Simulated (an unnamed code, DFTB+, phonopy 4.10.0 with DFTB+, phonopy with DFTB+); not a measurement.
# SnS (F-43m): a ladder of cost for phonons, part 2 of 2

Wanted: phonons of SnS (F-43m) from tight binding beside DFT, with their cost.

unnamed code; DFT PBEsol, scalar-relativistic, plane waves, PAW (first level; the others are named where they enter).

So far, highest frequency (cm⁻¹): step 6 (linear response in the unnamed code, PBEsol) 198; step 8 (force constants by phonopy, DFTB+ GFN1-xTB) 272; step 12 (from forces to phonons, DFTB+ GFN1-xTB (own cell)) 317.

### 13. Side by side: unnamed-code PBEsol and DFTB+ GFN1-xTB (own cell)

Modes are paired by rank here, not by symmetry.

Numbers from this step:

* root-mean-square difference: 103.3 cm⁻¹
* largest difference: 156.8 cm⁻¹
* root-mean-square difference on the path: 107.7 cm⁻¹
* largest difference on the path: 212 cm⁻¹

The 12 of 21 modes that differ most. Frequencies side by side:

```tsv
q (reciprocal lattice)	mode	unnamed-code PBEsol (cm⁻¹)	DFTB+ GFN1-xTB (own cell) (cm⁻¹)
0 0 0	4	152.3	250.1
0 0 0	5	152.3	250.1
0 0 0	6	152.3	250.1
0 0 0.3333	4	138	232.4
0 0 0.3333	6	186.2	299.2
0 0.3333 0.3333	1	-99.22	57.61
0 0.3333 0.3333	2	-99.22	57.61
0 0.3333 0.3333	4	90.2	202.2
0 0.3333 0.3333	5	94.5	202.2
0 0.3333 0.3333	6	198	309.5
0 0.3333 -0.3333	2	-63.32	73.21
0 0.3333 -0.3333	6	184.8	310.2
```

Lines: unnamed-code PBEsol. The phonon branches at the labelled points (cm⁻¹):

```tsv
point	branch 1	branch 2	branch 3	branch 4	branch 5	branch 6
Γ	0	0	0	152	152	152
halfway	-70	-70	76	115	115	193
X	-137	-137	74	74	114	193
halfway	-131	-124	76	76	115	191
U	-114	-88	81	86	115	187
K	-114	-88	81	86	115	187
halfway	-62	-33	71	127	143	183
Γ	0	0	0	152	152	152
halfway	-33	-33	47	143	143	180
L	9	9	111	133	133	182
halfway	-71	-47	95	108	114	186
W	-110	-90	81	85	116	185
halfway	-124	-116	76	78	115	190
X	-137	-137	74	74	114	193
```

The same for DFTB+ GFN1-xTB (own cell):

```tsv
point	branch 1	branch 2	branch 3	branch 4	branch 5	branch 6
Γ	0	0	0	250	250	250
X	75	75	155	166	166	317
U	-38	76	152	185	192	314
K	-38	76	152	185	192	314
Γ	0	0	0	250	250	250
L	79	79	138	221	221	308
W	23	25	153	188	190	314
X	75	75	155	166	166	317
```

Differences on the mesh leave out the acoustic modes at Γ and count each listed wavevector once.

The largest difference on the solved modes is 156.8 cm⁻¹, 79 % of the first level's highest frequency, between 99i and 58 cm⁻¹ as paired by rank.

### 14. Displaced cells, DFTB+ GFN2-xTB

Extended tight binding keeps a minimal basis and fitted matrix elements, to save cost against DFT; its parameters were fitted to molecules.

This step: GFN2-xTB tight binding, periodic (DFTB+ 25.1).

File forces.py:

```python
import os
import numpy as np
from ase.io import read, write
from ase.units import Rydberg
from ase.calculators.dftb import Dftb
from glob import glob

def calculator(label):
    return Dftb(label=label, directory=label, kpts={'size': (4, 4, 4), 'gamma': True}, Hamiltonian_='xTB', Hamiltonian_Method='GFN2-xTB', Hamiltonian_SCCTolerance=1e-8, Hamiltonian_MaxSCCIterations=200, Hamiltonian_Filling='Fermi { Temperature [K] = 1160 }', Hamiltonian_Mixer='Broyden { MixingParameter = 0.1 }')

forces = []
for name in sorted(glob('POSCAR-*')):
    atoms = read(name, format='vasp')
    atoms.calc = calculator(name.replace('POSCAR', 'disp'))
    forces.append(atoms.get_forces())
    print(name, 'energy', round(atoms.get_potential_energy(), 6), 'eV  largest force', round(float(abs(forces[-1]).max()), 5), 'eV/A', flush=True)
np.save('forces.npy', np.array(forces))
```

File POSCAR:

```
Sn S 
 1.0000000000000000
    -3.2095555965586069   -0.0000000000000000    3.2095555965586069
     0.0000000000000000    3.2095555965586069    3.2095555965586069
    -3.2095555965586069    3.2095555965586069   -0.0000000000000000
 Sn  S  
   1   1
Direct
  0.0000000000000000 -0.0000000000000000  0.0000000000000000
  0.7499999999999999  0.7499999999999999  0.7499999999999999
```

File displace.py:

```python
import phonopy
from phonopy.interface.calculator import read_crystal_structure, write_supercells_with_displacements
cell, info = read_crystal_structure('POSCAR', interface_mode='vasp')
ph = phonopy.Phonopy(cell, supercell_matrix=[3, 3, 3], primitive_matrix='P')
ph.generate_displacements(distance=0.02)
write_supercells_with_displacements('vasp', ph.supercell, ph.supercells_with_displacements)
ph.save('phonopy_disp.yaml')
print(len(ph.supercells_with_displacements), 'displaced supercells of', len(ph.supercell), 'atoms')
```

Started as:

```sh
python displace.py
OMP_NUM_THREADS=2 python forces.py
```

The run was cut off at its time limit.

The time allotted to this level ran out, so this level gives no phonons.

### 15. Displaced cells, DFTB+ IPEA1-xTB

This step: IPEA1-xTB tight binding, periodic (DFTB+ 25.1).

Edit forces.py of step 14 so:

```diff
@@ -8,3 +8,3 @@
 def calculator(label):
-    return Dftb(label=label, directory=label, kpts={'size': (4, 4, 4), 'gamma': True}, Hamiltonian_='xTB', Hamiltonian_Method='GFN2-xTB', Hamiltonian_SCCTolerance=1e-8, Hamiltonian_MaxSCCIterations=200, Hamiltonian_Filling='Fermi { Temperature [K] = 1160 }', Hamiltonian_Mixer='Broyden { MixingParameter = 0.1 }')
+    return Dftb(label=label, directory=label, kpts={'size': (4, 4, 4), 'gamma': True}, Hamiltonian_='xTB', Hamiltonian_Method='IPEA1-xTB', Hamiltonian_SCCTolerance=1e-8, Hamiltonian_MaxSCCIterations=200, Hamiltonian_Filling='Fermi { Temperature [K] = 1160 }', Hamiltonian_Mixer='Broyden { MixingParameter = 0.1 }')
```

POSCAR is that of step 14.

displace.py is that of step 14.

The largest force components lie between 0.093 and 0.11 eV/Å.

### 16. From forces to phonons, DFTB+ IPEA1-xTB

File phonons.py:

```python
import numpy as np
import phonopy

ph = phonopy.load('phonopy_disp.yaml', produce_fc=False, is_nac=False)
f = np.load('forces.npy')
ph.forces = f - f.mean(axis=1, keepdims=True)
ph.produce_force_constants()
ph.symmetrize_force_constants()
ph.run_mesh([3, 3, 3], is_gamma_center=True)
m = ph.get_mesh_dict()
for q, w, x in zip(m['qpoints'], m['weights'], m['frequencies']):
    print('q', np.round(q, 4), 'weight', w, 'THz', np.round(x, 3))
ph.run_mesh([15, 15, 15], is_gamma_center=True)
ph.run_thermal_properties(temperatures=[100, 300], cutoff_frequency=0.05)
for t, F, S, C in zip(*ph.thermal_properties.thermal_properties):
    print(f'T {t:.0f} K  F {F:.3f} kJ/mol  S {S:.3f} J/K/mol  Cv {C:.3f} J/K/mol')
```

Started as:

```sh
python phonons.py
```

Numbers from this step:

* share of modes beyond 3i cm⁻¹ on the dense interpolated mesh: 0.3332
* lowest frequency on the path: -76.70 cm⁻¹
* highest optical zone-centre mode (no LO-TO term): 251.7 cm⁻¹
* lowest optical zone-centre mode: 251.7 cm⁻¹
* lowest mode on the q mesh (acoustic ones at the zone centre apart): -68.18 cm⁻¹

No LO-TO term; unit eigenvectors of the mass-weighted matrix. The modes at Γ (shares of kinetic energy by element, %):

```tsv
mode	frequency (cm⁻¹)	symmetry	Sn %	S %
1	0.0	T2	79	21
2	0.0	T2	79	21
3	0.0	T2	79	21
4	251.7	T2	21	79
5	251.7	T2	21	79
6	251.7	T2	21	79
```

Frequencies (cm⁻¹) at each irreducible wavevector; negative means imaginary. Frequencies by wavevector:

```tsv
q (fractions)	star	mode 1	mode 2	mode 3	mode 4	mode 5	mode 6
0 0 0	1	0	0	0	251.7	251.7	251.7
0.3333 0 0	8	-35.11	-35.11	87.8	254.8	254.8	306.2
0.3333 0.3333 0	6	-68.18	-68.18	105.7	245.6	245.6	317.2
-0.3333 0.3333 0	12	-56.73	-30.94	130.9	236.8	251.1	283.9
```

The thermal lines of the log leave the imaginary modes out and are not taken as results.

The highest mode goes from 198 cm⁻¹ in the first level to 317 cm⁻¹ in the same cell, which was relaxed with PBEsol and not with IPEA1-xTB.

### 17. The two compared: unnamed-code PBEsol and DFTB+ IPEA1-xTB

Numbers from this step:

| Quantity | Value |
| --- | --- |
| root-mean-square difference | 94.32 cm⁻¹ |
| largest difference | 155.3 cm⁻¹ |
| root-mean-square difference on the path | 92.7 cm⁻¹ |
| largest difference on the path | 162.4 cm⁻¹ |

The 12 of 21 modes that differ most. Frequencies side by side:

```tsv
q (reciprocal lattice)	mode	unnamed-code PBEsol (cm⁻¹)	DFTB+ IPEA1-xTB (cm⁻¹)
0 0 0	4	152.3	251.7
0 0 0	5	152.3	251.7
0 0 0	6	152.3	251.7
0 0 0.3333	4	138	254.8
0 0 0.3333	5	138	254.8
0 0 0.3333	6	186.2	306.2
0 0.3333 0.3333	4	90.2	245.6
0 0.3333 0.3333	5	94.5	245.6
0 0.3333 0.3333	6	198	317.2
0 0.3333 -0.3333	4	100.9	236.8
0 0.3333 -0.3333	5	114.1	251.1
0 0.3333 -0.3333	6	184.8	283.9
```

Lines: unnamed-code PBEsol. The phonon branches at the labelled points (cm⁻¹):

```tsv
point	branch 1	branch 2	branch 3	branch 4	branch 5	branch 6
Γ	0	0	0	152	152	152
halfway	-70	-70	76	115	115	193
X	-137	-137	74	74	114	193
halfway	-131	-124	76	76	115	191
U	-114	-88	81	86	115	187
K	-114	-88	81	86	115	187
halfway	-62	-33	71	127	143	183
Γ	0	0	0	152	152	152
halfway	-33	-33	47	143	143	180
L	9	9	111	133	133	182
halfway	-71	-47	95	108	114	186
W	-110	-90	81	85	116	185
halfway	-124	-116	76	78	115	190
X	-137	-137	74	74	114	193
```

The same for DFTB+ IPEA1-xTB:

```tsv
point	branch 1	branch 2	branch 3	branch 4	branch 5	branch 6
Γ	0	0	0	252	252	252
X	-77	-77	142	236	236	304
U	-66	-48	135	235	246	288
K	-66	-48	135	235	246	288
Γ	0	0	0	252	252	252
L	-34	-34	150	250	250	294
W	-62	-56	133	240	241	283
X	-77	-77	142	236	236	304
```

Differences on the mesh leave out the acoustic modes at Γ and count each listed wavevector once.

The largest difference on the solved modes is 155.3 cm⁻¹, 78 % of the first level's highest frequency, between 90 and 246 cm⁻¹ as paired by rank.

### 18. All levels side by side

Results are set side by side.

No LO-TO term in any row. Ladder, by row:

```tsv
level	volume (Å³/atom)	highest (cm⁻¹)	mean of the real modes (cm⁻¹)	deepest imaginary point, path included (cm⁻¹; 0: none)	zero-point energy (eV/cell)	CPU time (s)
unnamed-code PBEsol	33.06	198	124.4	-137	–	380.7
DFTB+ GFN1-xTB	33.06	272	132	-29.4	–	–
DFTB+ GFN1-xTB (own cell)	29.9	317.1	165.1	-46.5	–	–
DFTB+ IPEA1-xTB	33.06	317.2	225.6	-76.7	–	–
```

The highest mode spans 198.0 to 317.2 cm⁻¹ over the rows.

### 19. What came out

```json
{"space group after relaxation": "F-43m", "volume per atom": "33.1 Å³", "highest optical zone-centre mode (no LO-TO term) (first level)": "152.3 cm⁻¹", "lowest mode on the q mesh (acoustic ones at the zone centre apart) (first level)": "-99.2 cm⁻¹", "highest frequency, unnamed-code PBEsol": "198 cm⁻¹", "highest frequency, DFTB+ GFN1-xTB": "272 cm⁻¹", "highest frequency, DFTB+ GFN1-xTB (own cell)": "317.1 cm⁻¹", "highest frequency, DFTB+ IPEA1-xTB": "317.2 cm⁻¹"}
```

What this shows: In the first level's cell, DFTB+ GFN1-xTB misses unnamed-code PBEsol by 36 %, and DFTB+ IPEA1-xTB, the farthest, misses it by 48 % of its highest frequency (root mean square). Each in its own relaxed cell, DFTB+ GFN1-xTB misses unnamed-code PBEsol by 52 % of its highest frequency (root mean square). With unnamed-code PBEsol, SnS is unstable, with a mode at 99i cm⁻¹, and its spectrum reaches 198 cm⁻¹. Imaginary modes count as negative numbers here; near zero a small change of the force constants moves a frequency far, so these shares overstate differences in soft modes and another measure could rank the levels otherwise. Where modes are paired by rank, a crossing of modes can hide larger changes than these shares show. No phonons were obtained from DFTB+ GFN2-xTB. Fitted and semiempirical models are trusted only near the systems that they were fitted to. These are harmonic frequencies at zero temperature: anharmonic shifts and linewidths and thermal expansion are left out. The functional closes or nearly closes the gap here, so the crystal was run with smearing as for a metal, whatever it is in nature. The structure comes from a database and need not be the phase that is stable at ambient conditions.

[Host names and launcher messages were left out of these logs when they were recorded.]

[Logs are printed without paths, hosts, clocks, repeated set-up lines and the standing remarks that a program may print on its own settings, such as how far it seeks lower states.]

[Hosts, paths, dates, database ids (printed as entryN), source tags and the programs' standing remarks are cut or masked in the printed files.]
